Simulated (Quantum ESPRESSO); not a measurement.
## Sr3Ru2O7: which magnetic order is lowest

A self-consistent run ends on one state, which hangs on the start. Several orders of Sr3Ru2O7 are started in Quantum ESPRESSO and their energies compared.

Calculated with Quantum ESPRESSO 7.5; PBE with U = 2 eV on Ru d (ortho-atomic projectors); plane waves with GBRV 1.5 PBE potentials, no spin-orbit coupling.

## 1. Set-up

It takes space group I4/mmm (No. 139, tetragonal). The conventional cell has a = 3.890 Å, b = 3.890 Å, c = 20.552 Å, α = 90.00°, β = 90.00°, γ = 90.00°. Nearest to Sr lie 12 O at 2.75 to 2.77 Å. Nearest to Sr lie 9 O at 2.45 to 2.76 Å. Nearest to Ru lie 6 O at 1.95 to 2.01 Å. Nearest to O lie 2 Ru at 2.00 Å and 4 Sr at 2.75 Å. O has 1 Ru at 2.01 Å and 5 Sr at 2.45 to 2.76 Å nearest. Nearest to O lie 2 Ru at 1.95 Å and 4 Sr at 2.68 to 2.77 Å. Farther neighbours and most contacts between anions are not listed.

The cell comes from the Crystallography Open Database.

## 2. Start 1: ferro ++

The signs are those of the starting moments on the seeded atoms, the atoms that are given a moment.

pw.in

```
&CONTROL
  calculation = 'scf'
  prefix = 'pwscf'
  outdir = './tmp'
  pseudo_dir = './pseudo'
  disk_io = 'nowf'
/
&SYSTEM
  ibrav = 0
  celldm(1) = 8
  nat = 12
  ntyp = 3
  ecutwfc = 40
  ecutrho = 280
  nbnd = 70
  occupations = 'smearing'
  smearing = 'fd'
  degauss = 0.00146997
  nspin = 2
  starting_magnetization(1) = 0
  starting_magnetization(2) = 0.125
  starting_magnetization(3) = 0
/
&ELECTRONS
  conv_thr = 2.4d-08
  electron_maxstep = 150
  mixing_beta = 0.3
/
ATOMIC_SPECIES
Sr     87.6200 sr_pbe_v1.uspp.F.UPF
Ru    101.0700 ru_pbe_v1.2.uspp.F.UPF
O      15.9990 o_pbe_v1.2.uspp.F.UPF
CELL_PARAMETERS alat
  -0.4594750964145    0.4594750964145    2.4273520260030
   0.4594750964145   -0.4594750964145    2.4273520260030
   0.4594750964145    0.4594750964145   -2.4273520260030
ATOMIC_POSITIONS crystal
Sr      0.5000000000    0.5000000000    0.0000000000
Sr      0.3144000000    0.3144000000    0.0000000000
Sr      0.6856000000    0.6856000000    0.0000000000
Ru      0.0972000000    0.0972000000    0.0000000000
Ru      0.9028000000    0.9028000000    0.0000000000
O       0.0000000000    0.0000000000    0.0000000000
O       0.1952000000    0.1952000000    0.0000000000
O       0.8048000000    0.8048000000    0.0000000000
O       0.5961000000    0.0961000000    0.5000000000
O       0.0961000000    0.5961000000    0.5000000000
O       0.4039000000    0.9039000000    0.5000000000
O       0.9039000000    0.4039000000    0.5000000000
K_POINTS automatic
10 10 10 0 0 0
HUBBARD {ortho-atomic}
U Ru-4d 2.0000
```

Run with:

```sh
$ OMP_NUM_THREADS=1 mpirun -n 8 pw.x -nk 8 -in pw.in > pw.out
```

The log of the run:

```text
Program PWSCF v.7.5 starts

     Message from routine setup:
     using ibrav=0 with symmetry is DISCOURAGED, use correct ibrav instead

     K-points division:     npool     =       8
     Subspace diagonalization in iterative solution of the eigenvalue problem:

     G-vector sticks info
     --------------------
     sticks:   dense  smooth     PW     G-vecs:    dense   smooth      PW
     Sum        4497    2567    915                83095    35859    7599

     Using Slab Decomposition

     bravais-lattice index     =            0
     lattice parameter (alat)  =       8.0000  a.u.
     unit-cell volume          =    1049.5102 (a.u.)^3
     number of atoms/cell      =           12
     number of atomic types    =            3
     number of electrons       =       104.00
     number of Kohn-Sham states=           70
     kinetic-energy cutoff     =      40.0000  Ry
     charge density cutoff     =     280.0000  Ry
     scf convergence threshold =      2.4E-08
     mixing beta               =       0.3000
     number of iterations used =            8  plain     mixing
     Exchange-correlation= SLA  PW   PBE  PBE
                           (   1   4   3   4   0   0   0)
     Hubbard projectors: ortho-atomic
     Hubbard parameters of DFT+U (Dudarev formulation) in eV:
     U(Ru-4d) =  2.0000

     Internal variables: lda_plus_u =T, lda_plus_u_kind = 0

     Internal variables: orbital_resolved =F, hub_pot_fix =F, apply_U = F

     celldm(1)=   8.000000  celldm(2)=   0.000000  celldm(3)=   0.000000
     celldm(4)=   0.000000  celldm(5)=   0.000000  celldm(6)=   0.000000

     crystal axes: (cart. coord. in units of alat)
               a(1) = (  -0.459475   0.459475   2.427352 )
               a(2) = (   0.459475  -0.459475   2.427352 )
               a(3) = (   0.459475   0.459475  -2.427352 )

     reciprocal axes: (cart. coord. in units 2 pi/alat)
               b(1) = (  0.000000  1.088198  0.205986 )
               b(2) = (  1.088198  0.000000  0.205986 )
               b(3) = (  1.088198  1.088198  0.000000 )

     PseudoPot. # 1 for Sr read from file:
     sr_pbe_v1.uspp.F.UPF
     Pseudo is Ultrasoft + core correction, Zval = 10.0
     Generated by new atomic code, or converted to UPF format
     Using radial grid of  883 points,  6 beta functions with:
                l(1) =   0
                l(2) =   0
                l(3) =   1
                l(4) =   1
                l(5) =   2
                l(6) =   2
     Q(r) pseudized with  6 coefficients,  rinner =    1.400   1.400   1.400
                                                       1.400   1.400

     PseudoPot. # 2 for Ru read from file:
     ru_pbe_v1.2.uspp.F.UPF
     Pseudo is Ultrasoft + core correction, Zval = 16.0
     Generated by new atomic code, or converted to UPF format
     Using radial grid of  967 points,  6 beta functions with:
                l(1) =   0
                l(2) =   0
                l(3) =   1
                l(4) =   1
                l(5) =   2
                l(6) =   2
     Q(r) pseudized with  8 coefficients,  rinner =    1.300   1.300   1.300
                                                       1.300   1.300

     PseudoPot. # 3 for O  read from file:
     o_pbe_v1.2.uspp.F.UPF
     Pseudo is Ultrasoft + core correction, Zval =  6.0
     Generated by new atomic code, or converted to UPF format
     Using radial grid of  737 points,  5 beta functions with:
                l(1) =   0
                l(2) =   0
                l(3) =   1
                l(4) =   1
                l(5) =   2
     Q(r) pseudized with  8 coefficients,  rinner =    0.900   0.900   0.900
                                                       0.900   0.900

     atomic species   valence    mass     pseudopotential
     Sr               10.00    87.62000     Sr( 1.00)
     Ru               16.00   101.07000     Ru( 1.00)
     O                 6.00    15.99900     O ( 1.00)

     Starting magnetic structure
     atomic species   magnetization
     Sr              0.000
     Ru              0.125
     O               0.000

     16 Sym. Ops., with inversion, found

   Cartesian axes

     site n.     atom                  positions (alat units)
         1        Sr     tau(   1) = (   0.0000000   0.0000000   2.4273520  )
         2        Sr     tau(   2) = (   0.0000000  -0.0000000   1.5263190  )
         3        Sr     tau(   3) = (  -0.0000000   0.0000000   3.3283851  )
         4        Ru     tau(   4) = (  -0.0000000   0.0000000   0.4718772  )
         5        Ru     tau(   5) = (  -0.0000000   0.0000000   4.3828268  )
         6        O      tau(   6) = (   0.0000000   0.0000000   0.0000000  )
         7        O      tau(   7) = (   0.0000000  -0.0000000   0.9476382  )
         8        O      tau(   8) = (  -0.0000000   0.0000000   3.9070658  )
         9        O      tau(   9) = (   0.0000000   0.4594751   0.4665371  )
        10        O      tau(  10) = (   0.4594751   0.0000000   0.4665371  )
        11        O      tau(  11) = (   0.4594751  -0.0000000   1.9608150  )
        12        O      tau(  12) = (  -0.0000000   0.4594751   1.9608150  )

     number of k points=   102  Fermi-Dirac smearing, width (Ry)=  0.0015

     Number of k-points >= 100: set verbosity='high' to print them.

     Dense  grid:    83095 G-vectors     FFT dimensions: ( 108, 108, 108)

     Smooth grid:    35859 G-vectors     FFT dimensions: (  81,  81,  81)

     Check: negative core charge=   -0.000003
     Generating pointlists ...
     new r_m :   0.2387 (alat units)  1.9096 (a.u.) for type    1
     new r_m :   0.1895 (alat units)  1.5164 (a.u.) for type    2
     new r_m :   0.1895 (alat units)  1.5164 (a.u.) for type    3

     Initial potential from superposition of free atoms

     starting charge     101.8990, renormalised to     104.0000

     negative rho (up, down):  1.818E-01 1.629E-01

     STARTING HUBBARD OCCUPATIONS:

     =================== HUBBARD OCCUPATIONS ===================
     ------------------------ ATOM    4 ------------------------
     Tr[ns(  4)] (up, down, total) =   5.00000  1.00000  6.00000
     Atomic magnetic moment for atom   4 =   4.00000
     [... lines left out ...]
     ------------------------ ATOM    5 ------------------------
     Tr[ns(  5)] (up, down, total) =   5.00000  1.00000  6.00000
     Atomic magnetic moment for atom   5 =   4.00000
     [... lines left out ...]
     Number of occupied Hubbard levels =   12.0000

     Atomic wfc used for Hubbard projectors are orthogonalized

     Starting wfcs are   93 randomized atomic wfcs

     Self-consistent Calculation

     iteration #  1     ecut=    40.00 Ry     beta= 0.30
     Davidson diagonalization with overlap
     ethr =  1.00E-02,  avg # of iterations =  2.1

     =================== HUBBARD OCCUPATIONS ===================
     ------------------------ ATOM    4 ------------------------
     Tr[ns(  4)] (up, down, total) =   3.68301  1.52633  5.20934
     Atomic magnetic moment for atom   4 =   2.15669
     [... lines left out ...]
     ------------------------ ATOM    5 ------------------------
     Tr[ns(  5)] (up, down, total) =   3.68301  1.52633  5.20934
     Atomic magnetic moment for atom   5 =   2.15669
     [... lines left out ...]
     Number of occupied Hubbard levels =   10.4187

     negative rho (up, down):  1.779E-01 1.681E-01

     total energy              =    -824.71808995 Ry
     estimated scf accuracy    <       4.17276494 Ry

     total magnetization       =     4.65 Bohr mag/cell
     absolute magnetization    =     4.86 Bohr mag/cell

     iteration #  2     ecut=    40.00 Ry     beta= 0.30
     Davidson diagonalization with overlap
     ethr =  4.01E-03,  avg # of iterations =  2.0

     negative rho (up, down):  1.765E-01 1.715E-01

     total energy              =    -825.45901589 Ry
     estimated scf accuracy    <       0.28859893 Ry

     total magnetization       =     4.20 Bohr mag/cell
     absolute magnetization    =     4.34 Bohr mag/cell

     iteration #  3     ecut=    40.00 Ry     beta= 0.30
     Davidson diagonalization with overlap
     ethr =  2.77E-04,  avg # of iterations =  8.0

     negative rho (up, down):  1.756E-01 1.753E-01

     total energy              =    -825.47782562 Ry
     estimated scf accuracy    <       0.09768394 Ry

     total magnetization       =     4.04 Bohr mag/cell
     absolute magnetization    =     4.18 Bohr mag/cell

     [... further iterations left out ...]

     iteration # 11     ecut=    40.00 Ry     beta= 0.30
     Davidson diagonalization with overlap
     ethr =  1.37E-08,  avg # of iterations =  1.7

     negative rho (up, down):  1.744E-01 1.826E-01

     total energy              =    -825.49117195 Ry
     estimated scf accuracy    <       0.00000188 Ry

     total magnetization       =     4.00 Bohr mag/cell
     absolute magnetization    =     4.09 Bohr mag/cell

     iteration # 12     ecut=    40.00 Ry     beta= 0.30
     Davidson diagonalization with overlap
     ethr =  1.80E-09,  avg # of iterations =  2.2

     negative rho (up, down):  1.744E-01 1.826E-01

     total energy              =    -825.49117320 Ry
     estimated scf accuracy    <       0.00000032 Ry

     total magnetization       =     4.00 Bohr mag/cell
     absolute magnetization    =     4.09 Bohr mag/cell

     iteration # 13     ecut=    40.00 Ry     beta= 0.30
     Davidson diagonalization with overlap
     ethr =  3.04E-10,  avg # of iterations =  2.0

     negative rho (up, down):  1.745E-01 1.826E-01

     total energy              =    -825.49117335 Ry
     estimated scf accuracy    <       0.00000013 Ry

     total magnetization       =     4.00 Bohr mag/cell
     absolute magnetization    =     4.09 Bohr mag/cell

     iteration # 14     ecut=    40.00 Ry     beta= 0.30
     Davidson diagonalization with overlap
     ethr =  1.22E-10,  avg # of iterations =  2.0

     negative rho (up, down):  1.745E-01 1.826E-01

     Magnetic moment per site  (integrated on atomic sphere of radius R)
     atom   1 (R=0.239)  charge=  7.0088  magn=  0.0073
     atom   2 (R=0.239)  charge=  7.0261  magn=  0.0031
     atom   3 (R=0.239)  charge=  7.0261  magn=  0.0031
     atom   4 (R=0.190)  charge= 11.1538  magn=  1.0468
     atom   5 (R=0.190)  charge= 11.1538  magn=  1.0468
     atom   6 (R=0.190)  charge=  5.3684  magn=  0.1846
     atom   7 (R=0.190)  charge=  5.3097  magn=  0.0517
     atom   8 (R=0.190)  charge=  5.3097  magn=  0.0517
     atom   9 (R=0.190)  charge=  5.4111  magn=  0.1800
     atom  10 (R=0.190)  charge=  5.4111  magn=  0.1800
     atom  11 (R=0.190)  charge=  5.4111  magn=  0.1800
     atom  12 (R=0.190)  charge=  5.4111  magn=  0.1800

     End of self-consistent calculation

     =================== HUBBARD OCCUPATIONS ===================
     ------------------------ ATOM    4 ------------------------
     Tr[ns(  4)] (up, down, total) =   3.78275  2.40874  6.19149
     Atomic magnetic moment for atom   4 =   1.37401
     [... lines left out ...]
     ------------------------ ATOM    5 ------------------------
     Tr[ns(  5)] (up, down, total) =   3.78275  2.40874  6.19149
     Atomic magnetic moment for atom   5 =   1.37401
     [... lines left out ...]
     Number of occupied Hubbard levels =   12.3830

     Number of k-points >= 100: set verbosity='high' to print the bands.

     the Fermi energy is    12.3493 ev

!    total energy              =    -825.49117343 Ry
     estimated scf accuracy    <       0.00000002 Ry
     smearing contrib. (-TS)   =      -0.00051266 Ry
     internal energy E=F+TS    =    -825.49066078 Ry

     The total energy is F=E-TS. E is the sum of the following terms:
     one-electron contribution =    -328.75512153 Ry
     hartree contribution      =     224.13229502 Ry
     xc contribution           =    -158.36468543 Ry
     ewald contribution        =    -562.75672709 Ry
     Hubbard energy            =       0.25357826 Ry

     total magnetization       =     4.00 Bohr mag/cell
     absolute magnetization    =     4.09 Bohr mag/cell

     convergence has been achieved in  14 iterations

=------------------------------------------------------------------------------=
   JOB DONE.
=------------------------------------------------------------------------------=
```

Wall time 31 min (8 MPI ranks of Arm Neoverse V1, shared host); peak memory 5 GiB; 4.2 h of CPU time.

Spin moment in the atom's sphere by atom:

```
atom  spin moment in the atom's sphere (μB)
 Sr1                                   0.01
 Sr2                                   0.00
 Sr3                                   0.00
 Ru4                                   1.05
 Ru5                                   1.05
  O6                                   0.18
  O7                                   0.05
  O8                                   0.05
  O9                                   0.18
 O10                                   0.18
 O11                                   0.18
 O12                                   0.18
```

Numbers from this step:

```
smearing term TS       : 0.006975 eV
magnetization          : 4 μB
absolute magnetization : 4.088 μB
final state            : ferromagnetic
```

Spin density in the ac plane of the conventional cell at fractional y = 0.000, with atoms of Sr and Ru and O within 0.2 Å of it.

Ten even steps from '0' (-0.02 e/Å³) to '9' (0.44 e/Å³), each cell a mean:
```
11000000000011
27410023100266
49410036100278
01100000000011
01000000000011
00000000000000
00000000000000
00000000000000
00000011000000
00001379520000
00000112100000
00000000000000
00000000000000
00000134210000
00001267510000
00000000000000
00000000000000
00000000000000
00000000000000
01000000000001
13200001000122
49510037100279
14310012100143
23100000000023
```
Columns run along a (3.9 Å), rows up along c (20.6 Å), edges of the conventional cell, whose origin can differ from the input's. Atoms in or near the plane, at fractional coordinates: Sr at (0.00, 0.50), Sr at (0.00, 0.31), Sr at (0.00, 0.69), Ru at (0.00, 0.10), Ru at (0.00, 0.90), O at (0.00, 0.00), O at (0.00, 0.20), O at (0.00, 0.80), O at (0.50, 0.60), O at (0.50, 0.10), O at (0.50, 0.40), O at (0.50, 0.90).

Valence density in the ac plane of the conventional cell at fractional y = 0.000, with atoms of Sr and Ru and O within 0.2 Å of it. It is the smooth field of the valence electrons, not physical close to the nuclei.

Ten even steps from '_' (0.0 e/Å³) to '@' (7.3 e/Å³), each cell a mean:
```
==--..__________________..--
++++::____..::--::..__..--++
--%%==....--**##==::..::####
....____________________....
%%++::________________..--##
....______________________..
::....__________________....
__::--..______________..--..
....__________..________....
________..--##%%++::________
____________......__________
..::::________________..::::
..::::________________..::::
__________..----::..________
__________--**##++..________
::::..__________________..::
__::--..______________..--..
....______________________..
--::..__________________..::
##++..__________________--**
::::..________..________..::
--@@++....--##%%++::..::##%%
==--..______......______::--
**==..__________________::++
```
Columns run along a (3.9 Å), rows up along c (20.6 Å), edges of the conventional cell, whose origin can differ from the input's. Atoms in or near the plane, at fractional coordinates: Sr at (0.00, 0.50), Sr at (0.00, 0.31), Sr at (0.00, 0.69), Ru at (0.00, 0.10), Ru at (0.00, 0.90), O at (0.00, 0.00), O at (0.00, 0.20), O at (0.00, 0.80), O at (0.50, 0.60), O at (0.50, 0.10), O at (0.50, 0.40), O at (0.50, 0.90).

[end of part 1 of 2]

[Logs and program files are shortened in this print: banners, set-up blocks, solver, clock and traceback lines can be left out without a mark of their own.]

[Logs are printed without paths, hosts, clocks, repeated set-up lines and the standing remarks that a program may print on its own settings, such as how far it seeks lower states.]

[Hosts, paths, dates, database ids (printed as entryN), source tags and the programs' standing remarks are cut or masked in the printed files.]

[Where a cell is said to come from a database of computed structures, the database is the Materials Project.]
